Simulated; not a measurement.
# MgF2 (P4_2/mnm): V_Mg, q = −1, part 2 of 2

One charge state (−1) of a vacancy in MgF2 (P4_2/mnm), run in a cell of 72 host atoms with 1 Mg taken out.

Plane-wave PAW DFT, PBEsol; relaxation and single points of a defect supercell at fixed charge in a uniform background.

So far: The structure; Relaxing the atoms, PBEsol; Relaxing the atoms.

## 4. Single point

Level of this step: plane-wave PAW DFT, PBEsol; single point of a charged defect supercell on the structure relaxed with PBEsol; PAW set soft_1.

The relaxed structure is kept and the sampling changed to a 2×2×2 shifted mesh. This run also reports how far each state near the gap is spread, and the spin density at the nuclei.

The sampling is now a 2×2×2 shifted mesh.

qm1_M1.point/input.yaml reads:

```yaml
crystal:
  checkpoint: "../qm1_M1.relax_smeared.run"
  host: checkpoint
total_charge: -1
basis:
  ecutwfc: 420
  xc_grid: 2
hamiltonian:
  xc: pbesol
  pseudopotentials: { kind: paw, paw: { folder: soft_1 }, xc_functional: pbe }
kpoints:
  mp_grid: { grid: [2, 2, 2], shift: [0.5, 0.5, 0.5] }
magnetization:
  spin_polarized: true
  initial_magnetization: 1
  spin_locking: { lock_magnetization: hard }
scf:
  occupations: { method: fermi_dirac, width: 0.01 }
  max_iter: 60
output:
  forces: true
  eigenvalues: true
  charged_corrections:
    epsilon: [2.03, 2.03, 2.06]
    static_epsilon: [5.73, 5.73, 4.84]
    defect_position: [0.5, 0.5, 0.666667]
  eigenstates: { localisation: true }
  populations: true
  efg: {}
checkpoint:
  read: "../qm1_M1.relax_smeared.run"
  write: "../qm1_M1.point.run"
  compress: false
  write_wavefunctions: false
  write_every: 100000
```

The run is started by

```sh
> dft run input.yaml --threads 8 --pin off --max-ram 15073MiB --backend cpu --events-out ev --progress --plain --runs-dir out
```

Numbers of over 12 decimals in the logs are rounded to 6 here.

The program printed:

```text
[...]
crystal.checkpoint: the structure is that of <dir>, a `relax` run, at its step 5: its result, under pbesol at a charge of -1 e; 71 atoms read, 0 with a starting moment; crystal.structure_sha256 for this input is
[...]
Crystal: 71 atoms, lattice volume = 827.437 Å³
Basis set: ecut = 420 eV, 16167 PW (Γ), exchange–correlation on 128×128×128 points (8 copies of the dense FFT grid, shifted against one another)
Bands: 355, of which v1, the nominal top of the filled ones, is band 284 counted from 1 (283 counted from 0)
Symmetry: 1 space group operations
[...]
k-points: 4 of 8 (time reversal used)
[...]
Stability of the state it starts from, as read at its close in the collinear treatment: not read negative (Ritz values of 1 − χ₀K, real part plus size of imaginary part, from 1.0 to 13, by its mixing steps under no symmetry); [...]
[...]
SCF iter   1: F=—  HF=-82503.636827 eV  |F-HF|=—  |Δ(HF+E_count)|=         —  Δρ=7.79e-4 (↑9.47e-6 ↓7.79e-4)  dr2=1.64e-3  dr2_m=1.16e-3  M=1.000 μB ∫|m|=1.058 μB  β_m=0.30  ethr=3.33e-7  ⟨swp⟩=6.0  Hψ=19536  notcnv=0
[...]
spin=Collinear: Kerker preconditioning applied to the charge; magnetization (m = ρ↑ − ρ↓) channel mixes plain (no charge-response kernel on spin).
SCF iter   2: F=—  HF=-82503.636776 eV  |F-HF|=—  |Δ(HF+E_count)|=   5.12e-5  Δρ=5.39e-4 (↑4.77e-5 ↓5.39e-4)  dr2=1.14e-3  dr2_m=5.59e-4  M=1.000 μB ∫|m|=1.058 μB  β_m=0.42  ethr=2.90e-7  ⟨swp⟩=1.5  Hψ=3430  notcnv=0
[...]
SCF iter  31: F=-82503.638523 eV  HF=-82503.638523 eV  |F-HF|=3.33e-9  |Δ(HF+E_count)|=  4.66e-10  Δρ=4.99e-7 (↑1.22e-7 ↓4.99e-7)  dr2=4.44e-9  dr2_m=4.09e-10  M=1.000 μB ∫|m|=1.058 μB  ethr=1.60e-12  ⟨swp⟩=2.0  Hψ=4452  notcnv=0
SCF 1 converged in 31 iterations: F = -82503.638523 eV  dr2 = 4.44e-9
[...]
SCF converged after 31 iterations
[...]
Magnetization: 1.0000 μB (284.0000 up, 283.0000 down)
Absolute magnetization: 1.0584 μB (∫|ρ↑−ρ↓|, with the PAW one-centre terms)
[...]
Per-site moments (μB) at R_I (Å): [(-3.0210823076458955e-5, 0.824319), (5.196971357355416e-7, 0.832635), (0.00533175, 0.824319), [... 68 left out ...]
Free energy (F): -82503.638523 eV
[...]
Internal energy: -82503.625285 eV  (E = F + TS)
E sigma→0 (E₀):  -82503.631904 eV
Entropy (-TS):   -0.013238 eV (-0.186 meV/atom)
Fermi energy:    1.698051 (↑ 5.134129, ↓ 1.698051) eV
[...]
--- Forces (eV/Å), atoms counted from 1 ---
  atom   1  Mg    -0.00280031     0.00336505    -0.00736434
  atom   2  Mg    -0.00314884    -0.00305506    -0.00056337
  [... 12 atoms left out ...]
  atom  15  F     -0.00537744    -0.00504796    -0.00136598
  [... 12 atoms left out ...]
  atom  28  F      0.00112852    -0.01771909    -0.00327079
  [... 5 atoms left out ...]
  atom  34  F      0.00950092     0.00998927    -0.00414292
  atom  35  F      0.00026167     0.00331459    -0.00339828
  [... 12 atoms left out ...]
  atom  48  F     -0.01147617    -0.00173439    -0.00430638
  [... 4 atoms left out ...]
  atom  53  F      0.00361038    -0.00044127    -0.00356419
  atom  54  F     -0.00189923     0.02054115     0.00142546
  [... 1 atom left out ...]
  atom  56  Mg    -0.00347816    -0.01861250     0.00955453
  [... 5 atoms left out ...]
  atom  62  Mg     0.00280909     0.00277879    -0.01587226
  [... 7 atoms left out ...]
  atom  70  F      0.00133651     0.00315663    -0.00095494
  [... 1 atom left out ...]
  max |Σ_I F_I| component: 1.10e-5 eV/Å
--- PAW observables at the nuclei: V_zz in 10²¹ V/m², potentials from the cell's mean, atoms counted from 1 ---
  [... 28 lines on atoms farther from the defect left out ...]
  atom  15  F  V_zz =    -4.682787   η = 0.7614   by run symmetry: allowed
            electrostatic potential = -735.456600 V   contact ρ = 3116.429338 e/Å³   contact ρ_s (e/Å³): all electrons +0.020461, valence +0.257460
  [... 24 lines on atoms farther from the defect left out ...]
  atom  28  F  V_zz =    -3.735999   η = 0.5444   by run symmetry: allowed
[...]
atom  34  F  V_zz =    -3.741956   η = 0.5369   by run symmetry: allowed
[...]
atom  35  F  V_zz =    -5.402109   η = 0.3550   by run symmetry: allowed
[...]
atom  48  F  V_zz =    -3.707045   η = 0.5481   by run symmetry: allowed
[...]
atom  53  F  V_zz =    -5.400564   η = 0.3562   by run symmetry: allowed
[...]
atom  54  F  V_zz =    -3.742510   η = 0.5328   by run symmetry: allowed
[...]
atom  56  Mg V_zz =    +0.858013   η = 0.4249   by run symmetry: allowed
[...]
atom  62  Mg V_zz =    +0.856508   η = 0.4189   by run symmetry: allowed
[...]
atom  70  F  V_zz =    -4.649777   η = 0.7483   by run symmetry: allowed
[...]
F Makov-Payne    = n/a  (the rows are of the electrons' constant alone; dft place-levels tells what screens the charge)
[...]
--- Band table (eV; the first three rows and the last of 8) ---
[...]
[... further k-points left out ...]
--- Löwdin populations: 71 sites ---
  site symbol       q [e]    m [muB]
     0     Mg      8.3463    -0.0001
     1     Mg      8.3463    -0.0001
  [... 12 atoms left out ...]
    14      F      7.6745     0.1437
  [... 12 atoms left out ...]
    27      F      7.6860     0.1391
  [... 5 atoms left out ...]
    33      F      7.6847     0.1408
    34      F      7.7757     0.0019
  [... 12 atoms left out ...]
    47      F      7.6853     0.1399
  [... 4 atoms left out ...]
    52      F      7.7757     0.0020
    53      F      7.6843     0.1412
  [... 1 atom left out ...]
    55     Mg      8.3390    -0.0013
  [... 5 atoms left out ...]
    61     Mg      8.3390    -0.0012
  [... 7 atoms left out ...]
    69      F      7.6754     0.1425
  [... 1 atom left out ...]
  spilling = 0.004353 (of n_electrons = 567.000000)
```

It took 3.1 min on 8 threads of Arm Neoverse V2, shared host; peak memory 9.2 GiB; 23 min of CPU time.

In the SCF lines HF is the Harris–Foulkes energy and dr2 the Hartree energy of the density residual, in eV; the loop may stop once dr2 is under the threshold and the program's other checks hold. Hψ counts applications of the Hamiltonian.

Under PBEsol at a 2×2×2 shifted mesh the largest force component on this structure is 0.02 eV/Å.

States next to the filling edge at the first k-point, on the run's own zero (eigenstates.tsv). The participation number counts the atoms that a state is spread over, of 71; bands count from 0.

```csv
spin,band,energy (eV),occupation,participation,largest share on,share
down,277,1.514,1.00,7.1,F28,0.19
down,278,1.579,1.00,7.6,F54,0.18
down,279,1.599,1.00,9.0,F70,0.17
down,280,1.606,1.00,9.7,F34,0.14
down,281,1.641,1.00,8.5,F48,0.16
down,282,1.695,0.58,9.5,F70,0.16
down,283,1.707,0.30,8.8,F54,0.15
down,284,8.766,0.00,68.4,F11,0.02
down,285,9.912,0.00,54.5,F51,0.02
down,286,10.000,0.00,53.8,F65,0.03
down,287,10.096,0.00,52.4,F57,0.04
up,278,1.368,1.00,11.6,F34,0.14
up,279,1.403,1.00,8.3,F48,0.17
up,280,1.422,1.00,7.6,F15,0.23
up,281,1.434,1.00,8.8,F28,0.17
up,282,1.463,1.00,10.7,F70,0.13
up,283,1.502,1.00,14.8,F28,0.12
up,284,8.761,0.00,68.4,F11,0.02
up,285,9.903,0.00,54.4,F51,0.02
up,286,9.994,0.00,53.8,F65,0.03
up,287,10.089,0.00,52.5,F57,0.04
up,288,10.961,0.00,52.9,F51,0.03
```

Löwdin populations of the atoms near the centre, and their excess over far atoms of the same element, which can also hold differences between inequivalent host sites (the log counts sites from 0):

```csv
atom,distance from the centre (Å),electrons,excess
F15,2.13,7.674,-0.100
F70,2.15,7.675,-0.099
F34,2.31,7.685,-0.089
F54,2.31,7.684,-0.090
F48,2.32,7.685,-0.089
F28,2.32,7.686,-0.088
Mg56,3.07,8.339,-0.008
Mg62,3.09,8.339,-0.008
```

The largest moments in the atoms' spheres: F15 0.13, F70 0.13, F54 0.13, F34 0.13, F48 0.13, F28 0.12 μB.

Contact couplings A = (2/3) μ0 ge μB gN μN ρs / (2S h), for each element's most abundant magnetic isotope:

```csv
atom,isotope,distance from the centre (Å),contact spin density (e/Å³),A (MHz)
F54,19F,2.31,0.0350,21.8
F34,19F,2.31,0.0350,21.8
F48,19F,2.32,0.0350,21.8
F28,19F,2.32,0.0347,21.6
F15,19F,2.13,0.0205,12.8
F70,19F,2.15,0.0203,12.7
F17,19F,4.67,-0.00373,-2.3
F68,19F,4.68,-0.00371,-2.3
F59,19F,3.73,-0.00297,-1.9
F9,19F,3.74,-0.00297,-1.8
```

From the caveats of place-levels on the PBEsol run of this state at a 2×2×2 shifted mesh, each cut to its opening words:

- charge −1 (1 μB): it parts from the run at its places by a charge that spreads by about 4.1 Å along one vector (1.6 Å or more is wide), by its potential at epsilon [2.03, 2.03, [...]

## 5. Results

```yaml
charge: −1
total_moment: 1.00 μB, locked in the input
energy_gained_in_the_first_finished_relaxation_of_this_state_as_set_up: 1.37 eV, from the randomly displaced start
largest_displacement_from_the_ideal_sites: 0.29 Å
atoms_nearest_to_the_centre: F 2.13, F 2.15, F 2.31, F 2.31, F 2.32, F 2.32 Å
correction_by_place_levels_image_charge_and_alignment_pbesol: 0.68 eV
states_at_the_filling_edge: filled in part
largest_moment_in_an_atom_s_sphere: 0.13 μB on F15; 5 others come within a tenth of that
```

At charge −1 the cell relaxes by 1.37 eV from its start (a figure that depends in part on that start) in its first finished relaxation; after the last one (PBEsol) atoms stand up to 0.29 Å from the ideal sites. place-levels (PBEsol) holds charge −1 at 1 μB, and puts (0/−1) at 0.45 eV and (−1/−2) at 1.50 eV above the valence top, with a gap of 6.60 eV. The energy fell by 1.371 eV from the randomly displaced start; against the sites as typed, F34 ends farthest off, by 0.29 Å, once the mean shift is taken out. Against a neutral run at the same places, place-levels reads the difference in charge as wide (4.11 Å where it is widest against the cell, wide from 1.62 Å); the carrier so read can be that of either run. Under PBEsol at a 2×2×2 shifted mesh, some levels at the filling edge are filled in part, under a smearing of 0.01 eV. Fixed occupations did not converge here, and a width of 0.01 eV did. What this leaves open: PBEsol makes the gap too small and tends to spread out bound carriers.

[Logs are printed without paths, hosts, clocks, repeated set-up lines and the standing remarks that a program may print on its own settings, such as how far it seeks lower states.]

[Hosts, paths, dates, database ids (printed as entryN), source tags and the programs' standing remarks are cut or masked in the printed files.]

[A defect's name tells the site on which it was built; relaxed atoms can leave that site.]

[For some hosts the program warned that the k-mesh of the response run may be too coarse for force constants and the static dielectric constant; such warnings are not shown here.]
